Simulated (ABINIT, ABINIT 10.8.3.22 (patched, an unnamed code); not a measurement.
## CaS (Oldhamite): bands and cutoff in G0W0 with ABINIT

What does each rung of G0W0 on CaS (Oldhamite) cost, and what does it buy?

Main program and level: ABINIT 10.8.3.22 (patched build); LDA and many-body steps on it, plane waves.

The database entry behind the starting cell differs from later determinations by our own check (0.1 to 0.3 % short, probably kX units), so it need not match the best structure at ambient conditions.

## Step 1: Starting point

The structure is cubic, space group Fm-3m (No. 225). Conventional cell: a = 5.686 Å, b = 5.686 Å, c = 5.686 Å, α = 90.00°, β = 90.00°, γ = 90.00°. Nearest to Ca lie 6 S at 2.84 Å. Nearest to S lie 6 Ca at 2.84 Å. Farther neighbours and most contacts between anions are not listed.

The cell and positions come from the Crystallography Open Database and are kept as given unless a step says otherwise.

## Step 2: Empty states on the mesh, 4×4×4 mesh, 122 bands

This step: ABINIT 10.8.3.22 (patched build); DFT, LDA, plane waves, norm-conserving pseudopotentials.

The sums over transitions need many empty states on a uniform mesh; this step solves for them.

Contents of run.abi:

```
acell 3*1.0 Angstrom
rprim 
  -0.000000000000 2.843000000000 2.843000000000
  2.843000000000 -0.000000000000 2.843000000000
  2.843000000000 2.843000000000 -0.000000000000
ntypat 2
znucl 20 16
natom 2
typat 1 2
xred 
  0.000000000000 0.000000000000 0.000000000000
  0.500000000000 0.500000000000 0.500000000000
pp_dirpath "pseudos"
pseudos "Ca.upf, S.upf"
ecut 30
ngkpt 4 4 4
nshiftk 1
shiftk 0 0 0
kptopt 1
chksymbreak 0
iscf -2
irdden 1
istwfk *1
nband 122
nbdbuf 10
tolwfr 1e-09
nstep 60
prtvol 0
indata_prefix "in"
outdata_prefix "out"
tmpdata_prefix "tmp"
```

Started as:

```bash
> abinit run.abi > log
```

Numbers of over 12 decimals in the logs are rounded to 6 here.

The program printed:

```text
.Version 10.8.3.22 of ABINIT. v10.8.2 released Aug 2026.

 Symmetries : space group Fm -3 m (#225); Bravais cF (face-center cubic)
[... echo of the input left out ...]
== DATASET  1 ==================================================================
-   mpi_nproc: 1, omp_nthreads: -1 (-1 if OMP is not activated)

--- !DatasetInfo
iteration_state: {dtset: 1, }
dimensions: {natom: 2, nkpt: 8, mband: 122, nsppol: 1, nspinor: 1, nspden: 1, mpw: 2468, }
cutoff_energies: {ecut:  30.0, pawecutdg:  -1.0, }
[...]
3.19024    3.19140    3.19140    3.19140    3.25594    3.25594    3.29288    3.29288
   3.29288    3.32696    3.42977    3.46411    3.46411    3.46411    3.54540    3.66348
   3.66404    3.66463
 prteigrs : prtvol=0 or 1, do not print more k-points.

== END DATASET(S) ==============================================================
================================================================================

 -outvars: echo values of variables after computation  --------
            nband         122
             nkpt           8
          spgroup         225
 [... the other variables as echoed above ...]

 Calculation completed.
```

Run time: 47 s. Hardware: 1 MPI rank of Arm Neoverse V2, shared host; peak memory 0.1 GiB.

Numbers from this step:

```yaml
gap: 2.141 eV
k_of_the_valence_top: 0, 0, 0
k_of_the_conduction_bottom: 0.5, 0.5, 0
least_direct_gap: 2.965 eV
k_points_computed: 8
lowest_point_of_the_top_converged_band_above_the_valence_top: 85.6002 eV
```

On this mesh the gap is 2.141 eV.

The density comes from a self-consistent run that is not shown.

## Step 3: Screening, 4×4×4 mesh, 21 bands, screening to 62.6 eV

The RPA dielectric matrix is built and inverted for each q.

This step: RPA screening on LDA, plane waves, norm-conserving pseudopotentials.

Changes to run.abi since step 2:

```diff
@@ -20,10 +20,11 @@
 chksymbreak 0
-iscf -2
-irdden 1
 istwfk *1
-nband 122
-nbdbuf 10
-tolwfr 1e-09
-nstep 60
-prtvol 0
+occopt 1
+irdwfk 1
+optdriver 3
+nband 21
+ecuteps 2.3
+inclvkb 2
+awtr 1
+symchi 1
 indata_prefix "in"
```

Started as:

```bash
> abinit run.abi > log
```

The program printed:

```text
.Version 10.8.3.22 of ABINIT. v10.8.2 released Aug 2026.

 Symmetries : space group Fm -3 m (#225); Bravais cF (face-center cubic)
[... echo of the input left out ...]
== DATASET  1 ==================================================================
-   mpi_nproc: 1, omp_nthreads: -1 (-1 if OMP is not activated)

--- !DatasetInfo
iteration_state: {dtset: 1, }
dimensions: {natom: 2, nkpt: 8, mband: 21, nsppol: 1, nspinor: 1, nspden: 1, mpw: 2468, }
cutoff_energies: {ecut:  30.0, pawecutdg:  -1.0, }
electrons: {nelect:   1.60000000E+01, charge:   0.00000000E+00, occopt:   1.00000000E+00, tsmear:   1.00000000E-02, }

 SCREENING: Calculation of the susceptibility and dielectric matrices

 Based on a program developped by R.W. Godby, V. Olevano, G. Onida, and L. Reining.
 Incorporated in ABINIT by V. Olevano, G.-M. Rignanese, and M. Torrent.
.Using double precision arithmetic ; gwpc =  8

[... cell and pseudopotentials left out ...]
--------------------------------------------------------------------------------

 ==== K-mesh for the wavefunctions ====
 Number of points in the irreducible wedge :     8
[... list of points left out ...]
 Together with 48 symmetry operations and time-reversal symmetry
 yields    64 points in the full Brillouin Zone.

 ==== Q-mesh for the screening function ====
 Number of points in the irreducible wedge :     8
[... list of points left out ...]
 Together with 48 symmetry operations and time-reversal symmetry
 yields    64 points in the full Brillouin Zone.

 setmesh: FFT mesh size selected  =    24x   24x   24
          total number of points  =        13824

 vcoul_init : cutoff-mode = AUXILIARY_FUNCTION
 q-points for optical limit:   1
     1)      0.000010    0.000020    0.000030

- screening: taking advantage of time-reversal symmetry
- Maximum band index for partially occupied states nbvw = 8
- Remaining bands to be divided among processors   nbcw = 13
- Number of bands treated by each node ~13

 Number of electrons calculated from density =   16.0000; Expected =   16.0000
 average of density, n =  0.051590
 r_s =    1.6664
 omega_plasma =   21.9097 [eV]

 calculating chi0 at frequencies [eV] :
  1    0.000000E+00    0.000000E+00
  2    0.000000E+00    2.190973E+01

--------------------------------------------------------------------------------
  q-point number  1        q = ( 0.000000, 0.000000, 0.000000) [r.l.u.]
--------------------------------------------------------------------------------
[... chi0 elements left out ...]
 For q-point:  0.000010 0.000020 0.000030
  dielectric constant =   5.3842
  dielectric constant without local fields =   6.3059

  Average fulfillment of the sum rule on Im[epsilon] for q-point    1 :     29.99  [%]
[... wings left out ...]
  q-point number  2        q = ( 0.250000, 0.000000, 0.000000) [r.l.u.]
--------------------------------------------------------------------------------
[... chi0 elements left out ...]
  Average fulfillment of the sum rule on Im[epsilon] for q-point    2 :     60.62  [%]

 [... 6 further q-points ...]
```

Wall time 4.2 s (1 MPI rank); peak memory 0.14 GiB.

Numbers from this step:

| Quantity | Value |
| --- | --- |
| ε∞ with local fields, on this mesh, along the program's q direction | 5.384 |
| the same without local fields | 6.306 |
| plasma frequency | 21.91 eV |
| plane waves in the screening matrix | 59 |

Local fields lower ε∞ by 15 %. On a Γ-centred mesh this coarse the value itself is usually too large, while a short band sum pulls it down.

## Step 4: 21 bands, 62.6 eV

The self-energy is evaluated for the states that the input lists, and the levels follow from it, in one-shot runs by the linearised quasiparticle equation.

This step: G0W0 on LDA, plane waves, norm-conserving pseudopotentials.

Changes to run.abi since step 3:

```diff
@@ -23,8 +23,17 @@
 irdwfk 1
-optdriver 3
+optdriver 4
 nband 21
+gwcalctyp 0
+ecutsigx 30
+symsigma 1
+nkptgw 2
+kptgw 
+  0.0000000000 0.0000000000 0.0000000000
+  0.5000000000 0.5000000000 0.0000000000
+bdgw 
+  6 12
+  7 10
 ecuteps 2.3
-inclvkb 2
-awtr 1
-symchi 1
+irdscr 1
+ppmodel 1
 indata_prefix "in"
```

Started as:

```bash
> abinit run.abi > log
```

The program printed:

```text
.Version 10.8.3.22 of ABINIT. v10.8.2 released Aug 2026.

 Symmetries : space group Fm -3 m (#225); Bravais cF (face-center cubic)
[... echo of the input left out ...]
== DATASET  1 ==================================================================
-   mpi_nproc: 1, omp_nthreads: -1 (-1 if OMP is not activated)

--- !DatasetInfo
iteration_state: {dtset: 1, }
dimensions: {natom: 2, nkpt: 8, mband: 21, nsppol: 1, nspinor: 1, nspden: 1, mpw: 2468, }
cutoff_energies: {ecut:  30.0, pawecutdg:  -1.0, }
electrons: {nelect:   1.60000000E+01, charge:   0.00000000E+00, occopt:   1.00000000E+00, tsmear:   1.00000000E-02, }

 SIGMA: Calculation of the GW corrections

 Based on a program developped by R.W. Godby, V. Olevano, G. Onida, and L. Reining.
 Incorporated in ABINIT by V. Olevano, G.-M. Rignanese, and M. Torrent.
.Using double precision arithmetic ; gwpc =  8

[... cell and pseudopotentials left out ...]
--------------------------------------------------------------------------------

 ==== K-mesh for the wavefunctions ====
 Number of points in the irreducible wedge :     8
[... list of points left out ...]
 Together with 48 symmetry operations and time-reversal symmetry
 yields    64 points in the full Brillouin Zone.

 ==== Q-mesh for screening function ====
 Number of points in the irreducible wedge :     8
[... list of points left out ...]
 Together with 48 symmetry operations and time-reversal symmetry
 yields    64 points in the full Brillouin Zone.

 vcoul_init : cutoff-mode = AUXILIARY_FUNCTION
 q-points for optical limit:   1
     1)      0.000010    0.000020    0.000030
 setmesh: FFT mesh size selected  =    40x   40x   40
          total number of points  =        64000

 Number of electrons calculated from density =   16.0000; Expected =   16.0000
 average of density, n =  0.051590
 r_s =    1.6664
 omega_plasma =   21.9097 [eV]

 === KS Band Gaps ===
  >>>> For spin  1
   Minimum direct gap =   2.9650 [eV], located at k-point      :   0.5000  0.5000  0.0000
   Fundamental gap    =   2.1409 [eV], Top of valence bands at :   0.0000  0.0000  0.0000
                                       Bottom of conduction at :   0.5000  0.5000  0.0000
 SIGMA fundamental parameters:
 PLASMON POLE MODEL  1
 number of plane-waves for SigmaX                 2421
 number of plane-waves for SigmaC and W             59
 number of plane-waves for wavefunctions          2421
 number of bands                                    21
 number of independent spin polarizations            1
 number of spinorial components                      1
 number of k-points in IBZ                           8
 number of q-points in IBZ                           8
 number of symmetry operations                      48
 number of k-points in BZ                           64
 number of q-points in BZ                           64
 number of frequencies for dSigma/dE                 9
 frequency step for dSigma/dE [eV]                0.25
 number of omega for Sigma on real axis              0
 max omega for Sigma on real axis  [eV]           0.00
 zcut for avoiding poles [eV]                     0.10

 EPSILON^-1 parameters (SCR file):
 dimension of the eps^-1 matrix on file             59
 dimension of the eps^-1 matrix used                59
 number of plane-waves for wavefunctions          2421
 number of bands                                    21
 number of q-points in IBZ                           8
 number of frequencies                               2
 number of real frequencies                          1
 number of imag frequencies                          1

 matrix elements of self-energy operator (all in [eV])

 Perturbative Calculation

--- !SelfEnergy_ee
iteration_state: {dtset: 1, }
kpoint     : [   0.000,    0.000,    0.000, ]
spin       : 1
KS_gap     :    3.902
QP_gap     :    5.493
Delta_QP_KS:    1.591
data: !SigmaeeData |
     Band     E0 <VxcDFT>   SigX SigC(E0)      Z dSigC/dE  Sig(E)    E-E0       E
        6   4.004 -13.024 -16.098   2.889   0.794  -0.259 -13.171  -0.147   3.856
        7   4.004 -13.024 -16.098   2.889   0.794  -0.259 -13.171  -0.147   3.856
        8   4.004 -13.024 -16.098   2.889   0.794  -0.259 -13.171  -0.147   3.856
        9   7.906  -9.868  -5.092  -3.035   0.829  -0.206  -8.425   1.444   9.350
       10   7.968 -12.379  -6.169  -3.341   0.818  -0.223 -10.032   2.347  10.315
       11   7.968 -12.379  -6.169  -3.341   0.818  -0.223 -10.032   2.347  10.315
       12   7.968 -12.379  -6.169  -3.341   0.818  -0.223 -10.032   2.347  10.315

--- !SelfEnergy_ee
iteration_state: {dtset: 1, }
kpoint     : [   0.500,    0.500,    0.000, ]
spin       : 1
KS_gap     :    2.965
QP_gap     :    5.056
Delta_QP_KS:    2.091
data: !SigmaeeData |
     Band     E0 <VxcDFT>   SigX SigC(E0)      Z dSigC/dE  Sig(E)    E-E0       E
        7   3.180 -12.597 -15.985   3.028   0.791  -0.265 -12.881  -0.284   2.896
        8   3.180 -12.597 -15.985   3.028   0.791  -0.265 -12.881  -0.284   2.896
        9   6.144 -10.499  -5.428  -2.885   0.827  -0.209  -8.692   1.807   7.952
       10   9.468 -15.088  -8.111  -3.354   0.813  -0.231 -12.144   2.944  12.412

== END DATASET(S) ==============================================================
================================================================================

 -outvars: echo values of variables after computation  --------
           etotal      0.0000000000E+00
            nband          21
             nkpt           8
          spgroup         225
 [... the other variables as echoed above ...]

 Calculation completed.
```

It took 2.5 s on 1 MPI rank; peak memory 0.17 GiB.

This step gave:

```
G0W0 gap on the points computed              : 4.096 eV
starting gap on the mesh                     : 2.141 eV
k of the valence top                         : 0, 0, 0
k of the conduction bottom                   : 0.5, 0.5, 0
Z at the valence top                         : 0.794
Z at the conduction bottom                   : 0.827
least direct G0W0 gap on the computed points : 5.056 eV
```

The gap on the mesh goes from 2.14 eV to 4.10 eV, a correction of +1.96 eV.

## Step 5: Screening, 4×4×4 mesh, 50 bands, screening to 114.3 eV

This step: RPA screening on LDA, plane waves, norm-conserving pseudopotentials.

Changes to run.abi since step 4:

```diff
@@ -23,17 +23,8 @@
 irdwfk 1
-optdriver 4
-nband 21
-gwcalctyp 0
-ecutsigx 30
-symsigma 1
-nkptgw 2
-kptgw 
-  0.0000000000 0.0000000000 0.0000000000
-  0.5000000000 0.5000000000 0.0000000000
-bdgw 
-  6 12
-  7 10
-ecuteps 2.3
-irdscr 1
-ppmodel 1
+optdriver 3
+nband 50
+ecuteps 4.2
+inclvkb 2
+awtr 1
+symchi 1
 indata_prefix "in"
```

Started as:

```bash
> abinit run.abi > log
```

The program printed:

```text
.Version 10.8.3.22 of ABINIT. v10.8.2 released Aug 2026.

 Symmetries : space group Fm -3 m (#225); Bravais cF (face-center cubic)
[... echo of the input left out ...]
== DATASET  1 ==================================================================
-   mpi_nproc: 1, omp_nthreads: -1 (-1 if OMP is not activated)

--- !DatasetInfo
iteration_state: {dtset: 1, }
dimensions: {natom: 2, nkpt: 8, mband: 50, nsppol: 1, nspinor: 1, nspden: 1, mpw: 2468, }
cutoff_energies: {ecut:  30.0, pawecutdg:  -1.0, }
electrons: {nelect:   1.60000000E+01, charge:   0.00000000E+00, occopt:   1.00000000E+00, tsmear:   1.00000000E-02, }

 SCREENING: Calculation of the susceptibility and dielectric matrices

 Based on a program developped by R.W. Godby, V. Olevano, G. Onida, and L. Reining.
 Incorporated in ABINIT by V. Olevano, G.-M. Rignanese, and M. Torrent.
.Using double precision arithmetic ; gwpc =  8

[... cell and pseudopotentials left out ...]
--------------------------------------------------------------------------------

 ==== K-mesh for the wavefunctions ====
 Number of points in the irreducible wedge :     8
[... list of points left out ...]
 Together with 48 symmetry operations and time-reversal symmetry
 yields    64 points in the full Brillouin Zone.

 ==== Q-mesh for the screening function ====
 Number of points in the irreducible wedge :     8
[... list of points left out ...]
 Together with 48 symmetry operations and time-reversal symmetry
 yields    64 points in the full Brillouin Zone.

 setmesh: FFT mesh size selected  =    25x   25x   25
          total number of points  =        15625

 vcoul_init : cutoff-mode = AUXILIARY_FUNCTION
 q-points for optical limit:   1
     1)      0.000010    0.000020    0.000030

- screening: taking advantage of time-reversal symmetry
- Maximum band index for partially occupied states nbvw = 8
- Remaining bands to be divided among processors   nbcw = 42
- Number of bands treated by each node ~42

 Number of electrons calculated from density =   16.0000; Expected =   16.0000
 average of density, n =  0.051590
 r_s =    1.6664
 omega_plasma =   21.9097 [eV]

 calculating chi0 at frequencies [eV] :
  1    0.000000E+00    0.000000E+00
  2    0.000000E+00    2.190973E+01

--------------------------------------------------------------------------------
  q-point number  1        q = ( 0.000000, 0.000000, 0.000000) [r.l.u.]
--------------------------------------------------------------------------------
[... chi0 elements left out ...]
 For q-point:  0.000010 0.000020 0.000030
  dielectric constant =   5.4187
  dielectric constant without local fields =   6.3226

  Average fulfillment of the sum rule on Im[epsilon] for q-point    1 :     57.58  [%]
[... wings left out ...]
  q-point number  2        q = ( 0.250000, 0.000000, 0.000000) [r.l.u.]
--------------------------------------------------------------------------------
[... chi0 elements left out ...]
  Average fulfillment of the sum rule on Im[epsilon] for q-point    2 :     71.50  [%]

 [... 6 further q-points ...]
```

Elapsed: 13 s, on 1 MPI rank; peak memory 0.19 GiB.

This step gave:

```yaml
eps_infinity_with_local_fields_on_this_mesh_along_the_program_s_q_direction: 5.419
the_same_without_local_fields: 6.323
plasma_frequency: 21.91 eV
plane_waves_in_the_screening_matrix: 137
```

(Continued in part 2 of 2.)

[Paths, hosts, dates, memory and timing lines, banners, echoed tables and standing remarks are left out of the program output.]

[Logs are printed without paths, hosts, clocks, repeated set-up lines and the standing remarks that a program may print on its own settings, such as how far it seeks lower states.]

[Runs of the session that timed out or met a known fault of the program may be left out.]

[Hosts, paths, dates, database ids (printed as entryN), source tags and the programs' standing remarks are cut or masked in the printed files.]

[G0W0 gaps are taken among the corrected bands and points alone; a level outside them can change the order at an edge.]

[Where the unnamed code stands beside ABINIT at settings called matched, ABINIT's density can come from a denser mesh and the files from another edition; pairs whose starting gaps differed by over 0.03 eV were left out, so agreement reads better than it is.]
